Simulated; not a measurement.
Entries from a set of simulations; values are calculated unless marked as measured.

**MnSe (I-4m2): phonons and vibrational spectra**

It takes space group I-4m2 (No. 119, tetragonal). The conventional cell has a = 4.070 Å, b = 4.070 Å, c = 5.549 Å, α = 90.00°, β = 90.00°, γ = 90.00°. Nearest to Mn lie 4 Se at 2.46 Å. Nearest to Se lie 4 Mn at 2.46 Å. Farther neighbours and most contacts between anions are not listed.

```xyz
4
Lattice="2.8781 -2.8781 0.0000 -2.8781 -2.8781 0.0000 0.0000 0.0000 -5.5487" Properties=species:S:1:pos:R:3 pbc="T T T"
Mn    0.0000   -2.8781   -2.7743
Mn    0.0000    0.0000    0.0000
Se    1.4390   -1.4390   -1.3872
Se   -1.4390   -1.4390   -4.1615
```

```
method                                                  : DFT PBEsol, scalar-relativistic, plane waves, PAW; PAW set soft_1
program                                                 : unnamed code
settings of one run                                     : cutoff 420 eV, 8×8×6 k-mesh, Gaussian occupations, smearing width 0.02 eV, collinear spin, PAW set soft 1, starting moments -4.27 4.27 0 0 μB
cost                                                    : 1 run, 20 min in all on 4 threads of Arm Neoverse V1, shared host (the runs of this entry)
notes                                                   : The database entry behind the starting cell is an old determination (1938). The run is spin-polarised, with a total moment of 0.00 μB a cell (absolute 8.75). The program’s warnings: field response mesh resolution. With the field response the log warns that the k mesh is coarse for the force constants too, so the frequencies may not be converged. The magnetic order is imposed (antiferromagnetic, q = (0.5, 0.5, 0), in the reciprocal basis of the primitive cell) and the runs use its cell of 4 atoms, a multiple of the chemical cell, so that Γ here also holds zone-boundary modes of the chemical cell; it can lower the symmetry of the database entry. The magnetic state is the one that the run reached from its starting moments; a lower one was not ruled out. The PAW files were made for PBE and serve the other functionals too. With the macroscopic field of the longitudinal modes the top of the zone-centre spectrum lies at 253 cm⁻¹, against 229 cm⁻¹ without it. These are harmonic frequencies at zero temperature: anharmonic shifts, linewidths and thermal expansion are left out.
space group (within 0.01 Å)                             : I-4m2
volume per atom                                         : 23.0 Å³
gap on the k-mesh                                       : 1.02 eV
highest optical mode at the zone centre (no LO-TO term) : 229 cm⁻¹
top of the zone-centre spectrum with the field          : 253 cm⁻¹
lowest optical zone-centre mode                         : 41.8 cm⁻¹
mean high-frequency dielectric constant                 : 10.1
mean static dielectric constant                         : 12.3
largest Born charge (third of the trace)                : 1.85 e
imaginary modes at Γ (the only wavevector solved)       : none
net magnetic moment of the cell as run                  : 0 μB
```

No mode at the zone centre of the cell as run is imaginary. Without the field, the optical modes at Γ span 42 to 229 cm⁻¹.

[Logs are printed without paths, hosts, clocks, repeated set-up lines and the standing remarks that a program may print on its own settings, such as how far it seeks lower states.]

[Hosts, paths, dates, database ids (printed as entryN), source tags and the programs' standing remarks are cut or masked in the printed files.]
